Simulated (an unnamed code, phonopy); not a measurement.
# Calculated records

```xyz
2
Lattice="0.000 2.438 2.438 2.438 0.000 2.438 2.438 2.438 0.000" Properties=species:S:1:pos:R:3 pbc="T T T" subject="Grüneisen parameters and expansion of BeS (F-43m)" method="DFT PBE, scalar-relativistic, plane waves, PAW" program="unnamed code and phonopy 4.10.0" settings_of_one_run="cutoff 420 eV, 8×8×8 k-mesh, fixed occupations, 4×4×4 q-mesh" cost="14 runs, 4.6 min in all on 2 threads of Arm Neoverse V2, shared host (the runs of this entry)" notes="The database entry behind the starting cell differs from later determinations by our own check (0.1 to 0.3 % short, probably kX units). The program’s warnings: phonon interpolation lacks quadrupole term." volume_expansion_coefficient_at_300_k="20.73 1e-6/K" isothermal_bulk_modulus_at_300_k="88.97 GPa" c_p_at_300_k="18.50 J/mol-atom/K" grueneisen_parameter_at_300_k="0.886" mean_mode_grueneisen_parameter_at_300_k="0.862"
Be    0.000    0.000    0.000
S     1.219    1.219    1.219
```

[Logs are printed without paths, hosts, clocks, repeated set-up lines and the standing remarks that a program may print on its own settings, such as how far it seeks lower states.]

[Hosts, paths, dates, database ids (printed as entryN), source tags and the programs' standing remarks are cut or masked in the printed files.]

[A step with changed settings may run another functional than the one named; its input shows which.]
